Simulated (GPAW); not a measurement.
# S K-edge XANES of VS2 (P-3m1)

What does one-electron theory with a core hole give for the S K edge of VS2 (P-3m1)?

Method: X-ray absorption from dipole matrix elements to empty bands, plane-wave PAW LDA, in GPAW 26.7.0.

## (1) The structure

Symmetry: P-3m1, No. 164, trigonal system. Conventional cell: a = 3.270 Å, b = 3.270 Å, c = 5.933 Å, α = 90.00°, β = 90.00°, γ = 120.00°. Nearest to V lie 6 S at 2.36 Å. Nearest to S lie 3 V at 2.36 Å. Farther neighbours and most contacts between anions are not listed.

## (2) Ground state of the crystal

The ground state comes first: it tells whether the system has a gap, which decides how the excited electron is treated.

scf.py

```python
import numpy as np
from ase import Atoms
from ase.parallel import parprint, paropen
from gpaw import GPAW, PW, FermiDirac, Mixer, MixerDif, setup_paths
from gpaw.test import gen
setup_paths.insert(0, '.')
gen('S', name='nch1s', xcname='LDA', corehole=(1, 0, 0), write_xml=True)
from gpaw.mpi import world
world.barrier()

atoms = Atoms('V2S4',
    cell=[[1.63483261, 2.83161315, 0],
     [-1.63483261, 2.83161315, 5.93307177],
     [3.26966523, 0, 5.93307177]],
    scaled_positions=[[0, 0, 0],
     [0.5, 0.5, 0.5],
     [0.38031167, 0.286355, 0.95302167],
     [0.88031167, 0.786355, 0.45302167],
     [0.11968834, 0.213645, 0.54697833],
     [0.61968833, 0.713645, 0.04697833]],
    magmoms=[2.0, -2.0, 0.0, 0.0, 0.0, 0.0],
    pbc=True)
atoms.calc = calc = GPAW(legacy_gpaw=True, mode=PW(430), xc='LDA', setups={2: 'nch1s'},
    kpts={'size': (4, 4, 4), 'gamma': True}, occupations=FermiDirac(0.05),
    charge=0, mixer=MixerDif(0.05, 8, 50), maxiter=150,
    convergence={'density': 0.0001}, txt='scf.txt')
energy = atoms.get_potential_energy() + calc.get_reference_energy()
ef = calc.get_fermi_level()
out = dict(energy=energy, fermi=ef, forces=atoms.get_forces().tolist(), magmoms=atoms.get_magnetic_moments().tolist())
parprint(f'all-electron energy {energy:.4f} eV, Fermi level {ef:.4f} eV')
ev = np.array([[calc.get_eigenvalues(k, s) for k in range(len(calc.get_ibz_k_points()))] for s in range(calc.get_number_of_spins())])
out['homo'], out['lumo'], out['counts'] = ev[ev < ef].max(), ev[ev > ef].min(), sorted(set((ev < ef).sum((0, 2)).tolist()))
out['filled'] = (ev[:, 0] < ef).sum(1).tolist()
import json
with paropen('out.json', 'w') as f:
    json.dump(out, f)
```

Started as:

```console
$ OMP_NUM_THREADS=1 mpirun -n 4 gpaw python scf.py
```

Numbers of over 12 decimals in the logs are rounded to 6 here.

The log of the run:

```text
Input parameters:
  convergence: {density: 0.0001}
  kpts: {gamma: True,
         size: (4, 4, 4)}
  maxiter: 150
  mixer: {backend: pulay,
          beta: 0.05,
          method: difference,
          nmaxold: 8,
          weight: 50}
  mode: {ecut: 430.0,
         name: pw}
  occupations: {fixmagmom: False,
                name: fermi-dirac,
                width: 0.05}
  setups: {2: nch1s}

Initialize ...

[... PAW data sets ...]

Reference energy: -94833.539443  # eV

Spin-polarized calculation.
Initial magnetic moment: 0.000000

[... convergence settings ...]
Symmetries present (total): 1
  [... symmetry matrices ...]

64 k-points: 4 x 4 x 4 Monkhorst-Pack grid + [1/8,1/8,1/8]
36 k-points in the irreducible part of the Brillouin zone
       k-points in crystal coordinates                weights
   0:     0.00000000    0.00000000    0.00000000          1/64
   1:     0.00000000    0.00000000    0.25000000          2/64
   2:     0.00000000    0.00000000    0.50000000          1/64
   3:     0.00000000    0.25000000   -0.25000000          2/64
   4:     0.00000000    0.25000000    0.00000000          2/64
   5:     0.00000000    0.25000000    0.25000000          2/64
   6:     0.00000000    0.25000000    0.50000000          2/64
   7:     0.00000000    0.50000000    0.00000000          1/64
   8:     0.00000000    0.50000000    0.25000000          2/64
   9:     0.00000000    0.50000000    0.50000000          1/64
          ...
  35:     0.50000000    0.50000000    0.50000000          1/64

Wave functions: Plane wave expansion
  Cutoff energy: 430.000 eV
  Number of coefficients (min, max): 2200, 2241
  Pulay-stress correction: 0.000000 eV/Ang^3 (de/decut=0.000000)
  Using FFTW library
  Wavefunction extrapolation:
    Improved wavefunction reuse through dual PAW basis

Occupation numbers: Fermi-Dirac:
  width: 0.0500  # eV

Eigensolver
   Davidson(niter=2)

Densities:
  Coarse grid: 16*35*35 grid
  Fine grid: 32*70*70 grid
  Total Charge: 0.000000

Density mixing:
  Method: difference
  Backend: pulay
  Linear mixing parameter: 0.05
  old densities: 8
  Width of damping distribution: 1.1
  Damping of long wavelength oscillations: 50

[... Hamiltonian set-up ...]
Number of atoms: 6
Number of atomic orbitals: 42
Number of bands in calculation: 34
Number of valence electrons: 50
Bands to converge: occupied

... initialized

Initializing position-dependent things.

Density initialized from atomic densities
Creating initial wave functions:
  34 bands from LCAO basis set

              S
                S
             V

         S
            S

       V

Atomic positions and initial magnetic moments

Positions:
   0 V      0.000000    0.000000    0.000000    ( 0.0000,  0.0000,  2.0000)
   1 V      1.634833    2.831613    5.933072    ( 0.0000,  0.0000, -2.0000)
   2 S      3.269665    1.887742    7.353311    ( 0.0000,  0.0000,  0.0000)
   3 S      1.634833    4.719355    7.353311    ( 0.0000,  0.0000,  0.0000)
   4 S      1.634833    0.943871    4.512833    ( 0.0000,  0.0000,  0.0000)
   5 S     -0.000000    3.775484    4.512833    ( 0.0000,  0.0000,  0.0000)

Unit cell:
           periodic     x           y           z      points  spacing
  1. axis:    yes    1.634833    2.831613    0.000000    16     0.1970
  2. axis:    yes   -1.634833    2.831613    5.933072    35     0.1460
  3. axis:    yes    3.269665    0.000000    5.933072    35     0.1460

  Lengths:   3.269665   6.774367   6.774367
  Angles:   49.415420  76.035170  76.035170

Effective grid spacing dv^(1/3) = 0.1776

iter:   1   -43.190507                   +0.0000
iter:   2   -43.613284   -0.32  -1.30    -0.0000
iter:   3   -43.490968   -1.32  -1.31    +0.0000
iter:   4   -43.409832   -1.88  -1.36    +0.0000
iter:   5   -43.216034   -1.18  -1.42    -0.0000
iter:   6   -43.419590   -1.92  -1.73    -0.0000
iter:   7   -43.092021   -1.57  -1.63    -0.0000
iter:   8   -43.086466   -2.85  -2.42    -0.0000
iter:   9   -43.086698c  -3.63  -2.64    -0.0000
iter:  10   -43.088222c  -3.40  -2.63    -0.0000
iter:  11   -43.084986c  -3.56  -2.59    -0.0000
iter:  12   -43.085366c  -3.99  -3.28    -0.0000
iter:  13   -43.084831c  -4.21  -2.99    -0.0000
iter:  14   -43.084825c  -4.68  -3.68    -0.0000
iter:  15   -43.084817c  -6.19  -3.73    -0.0000
iter:  16   -43.084835c  -5.46  -3.96    -0.0000
iter:  17   -43.084823c  -6.73  -4.15c   -0.0000
iter:  18   -43.084824c  -7.99c -4.60c   -0.0000

Converged after 18 iterations.

Dipole moment: (0.000000, 0.000000, 0.000000) |e|*Ang

Total magnetic moment: (0.000000, 0.000000, -0.000001)
Local magnetic moments:
   0 V  ( 0.000000,  0.000000, -0.000056)
   1 V  ( 0.000000,  0.000000,  0.000055)
   2 S  ( 0.000000,  0.000000,  0.000001)
   3 S  ( 0.000000,  0.000000, -0.000001)
   4 S  ( 0.000000,  0.000000, -0.000001)
   5 S  ( 0.000000,  0.000000,  0.000001)

Energy contributions relative to reference atoms: (reference = -94833.539443)

Kinetic:         +6.421595
Potential:      -12.994723
External:        +0.000000
XC:             -36.844113
Entropy (-ST):   -0.040861
Local:           +0.352847
SIC:             +0.000000
--------------------------
Free energy:    -43.105255
Extrapolated:   -43.084824

Spin contamination: 0.000068 electrons
Showing only first 2 kpts
                      Up                     Down
 Kpt  Band  Eigenvalues  Occupancy  Eigenvalues  Occupancy
  0    23      5.54649    0.98654      5.54649    0.98654
  0    24      5.55051    0.98543      5.55051    0.98543
  0    25      5.84344    0.16188      5.84343    0.16188
  0    26      5.98184    0.01198      5.98184    0.01198

  1    23      4.99432    1.00000      4.99432    1.00000
  1    24      5.09992    1.00000      5.09992    1.00000
  1    25      5.75203    0.54583      5.75203    0.54583
  1    26      6.50843    0.00000      6.50842    0.00000

Fermi level: 5.76122

No gap
No difference between direct/indirect transitions

Forces in eV/Ang:
  0 V    -0.00000   -0.00000   -0.00000
  1 V    -0.00000   -0.00000   -0.00000
  2 S    -0.02233    0.01289   -0.19574
  3 S    -0.02230    0.01287   -0.19585
  4 S     0.02230   -0.01287    0.19585
  5 S     0.02233   -0.01289    0.19574
Scalar-relativistic atomic LDA calculation for S (Sulfur, Z=16)
Core hole in 1s state (1s occupation: 2.0)
450 radial gridpoints.
|------------------------------------------------|
|------------------------------------------------|
[... the atom generator's iteration count ...]

Energy contributions:
-------------------------
Kinetic:     +398.923399
XC:           -24.210329
Potential:   -772.509196
-------------------------
Total:       -397.796126

state      eigenvalue         ekin         rmax
-----------------------------------------------
1s^2.0 :   -88.078630   121.519046        0.063
2s^2.0 :    -7.745453    18.438857        0.389
2p^6.0 :    -5.751715    17.606302        0.325
3s^2.0 :    -0.634959     2.788351        1.406
3p^4.0 :    -0.261139     1.948270        1.598
-----------------------------------------------
(units: Bohr and Hartree)

Generating PAW setup
Kinetic energy of the core from tauc = 386.637961197899
Cutoffs:
rc(s)=1.840
rc(p)=1.850
rc(d)=1.700
rc(vbar)=1.720
rc(comp)=1.430
rc(nct)=1.850

Kinetic energy of the core states: 385.553617
Charge: 0.0
Core electrons: 10.0
Valence electrons: 6.0
Pseudo-core charge: 0.059824
Shape function alpha=4.890
Pseudo-electron charge 6.430847
state    eigenvalue         norm
--------------------------------
3s(2) :    -0.634959     1.191395
*s    :     0.365041
3p(4) :    -0.261139     0.997058
*p    :     0.738861
*d    :     0.000000
--------------------------------

Diagonalizing with gridspacing h=0.050

state   all-electron     PAW
-------------------------------
3s:      -0.634959    -0.635587
3p:      -0.261139    -0.261554
*d:                    0.043150
*f:                    0.074695
-------------------------------
all-electron energy -94876.6243 eV, Fermi level 5.7612 eV
```

Run time: 70 s. Hardware: 4 MPI ranks of Intel Xeon Platinum 8175M at 2.50GHz (Skylake/Cascade Lake), shared host; peak memory 0.3 GiB; 4.6 min of CPU time.

The mesh shows no gap, so the system is treated as a metal and the core electron is put at the Fermi level (neutral cell).

## (3) Supercell without a hole, the energy reference

The photon energy needs a difference of total energies, so the cell and mesh of the coming hole run are first run without a hole.

Changes to scf.py since step 2:

```diff
@@ -10,16 +10,22 @@
 
-atoms = Atoms('V2S4',
-    cell=[[1.63483261, 2.83161315, 0],
-     [-1.63483261, 2.83161315, 5.93307177],
-     [3.26966523, 0, 5.93307177]],
+atoms = Atoms('V4S8',
+    cell=[[3.26966523, 5.6632263, 0],
+     [6.53933045, 0, 0],
+     [-3.26966523, 0, -5.93307177]],
     scaled_positions=[[0, 0, 0],
-     [0.5, 0.5, 0.5],
-     [0.38031167, 0.286355, 0.95302167],
-     [0.88031167, 0.786355, 0.45302167],
-     [0.11968834, 0.213645, 0.54697833],
-     [0.61968833, 0.713645, 0.04697833]],
-    magmoms=[2.0, -2.0, 0.0, 0.0, 0.0, 0.0],
+     [0.5, 0, 0],
+     [0.5, 0.5, 0],
+     [0, 0.5, 0],
+     [0.33333333, 0.713645, 0.76062333],
+     [0.83333333, 0.713645, 0.76062333],
+     [0.83333333, 0.213645, 0.76062333],
+     [0.33333333, 0.213645, 0.76062333],
+     [0.16666667, 0.786355, 0.23937667],
+     [0.66666667, 0.786355, 0.23937667],
+     [0.66666667, 0.286355, 0.23937667],
+     [0.16666667, 0.286355, 0.23937667]],
+    magmoms=[2.0, 2.0, -2.0, -2.0, 0.0, 0.0, 0.0, 0.0, 0.0, 0.0, 0.0, 0.0],
     pbc=True)
-atoms.calc = calc = GPAW(legacy_gpaw=True, mode=PW(430), xc='LDA', setups={2: 'nch1s'},
-    kpts={'size': (4, 4, 4), 'gamma': True}, occupations=FermiDirac(0.05),
+atoms.calc = calc = GPAW(legacy_gpaw=True, mode=PW(430), xc='LDA', setups={4: 'nch1s'},
+    kpts={'size': (3, 3, 3), 'gamma': True}, occupations=FermiDirac(0.1),
     charge=0, mixer=MixerDif(0.05, 8, 50), maxiter=150,
```

The log of the run:

```text
Input parameters:
  convergence: {density: 0.0001}
  kpts: {gamma: True,
         size: (3, 3, 3)}
  maxiter: 150
  mixer: {backend: pulay,
          beta: 0.05,
          method: difference,
          nmaxold: 8,
          weight: 50}
  mode: {ecut: 430.0,
         name: pw}
  occupations: {fixmagmom: False,
                name: fermi-dirac,
                width: 0.1}
  setups: {4: nch1s}

Initialize ...

[...]
3s(2) :    -0.634959     1.191395
*s    :     0.365041
3p(4) :    -0.261139     0.997058
*p    :     0.738861
*d    :     0.000000
--------------------------------

Diagonalizing with gridspacing h=0.050

state   all-electron     PAW
-------------------------------
3s:      -0.634959    -0.635587
3p:      -0.261139    -0.261554
*d:                    0.043150
*f:                    0.074695
-------------------------------
all-electron energy -189753.2361 eV, Fermi level 5.7891 eV
[key lines of the parts left out:]
Converged after 24 iterations.
Dipole moment: (0.000000, -0.000000, -0.000000) |e|*Ang
Free energy:    -86.326046
Fermi level: 5.78915
```

It took 1.9 min on 4 MPI ranks; peak memory 0.43 GiB.

Reference energy: -189753.236 eV with the cores included.

(Continued in part 2 of 2.)

[Banner, clock and machine lines of the logs are left out without a mark of their own.]

[Logs are printed without paths, hosts, clocks, repeated set-up lines and the standing remarks that a program may print on its own settings, such as how far it seeks lower states.]

[Hosts, paths, dates, database ids (printed as entryN), source tags and the programs' standing remarks are cut or masked in the printed files.]

[Lists of maxima count a maximum above −3 eV only where it reaches 4 % of the highest in the window and stands out from its surroundings by 2 % of it (1.5 % where it reaches 55 %); shoulders and weaker maxima are passed over, and of the rest the first, up to two pre-edge ones and the few strongest are named.]
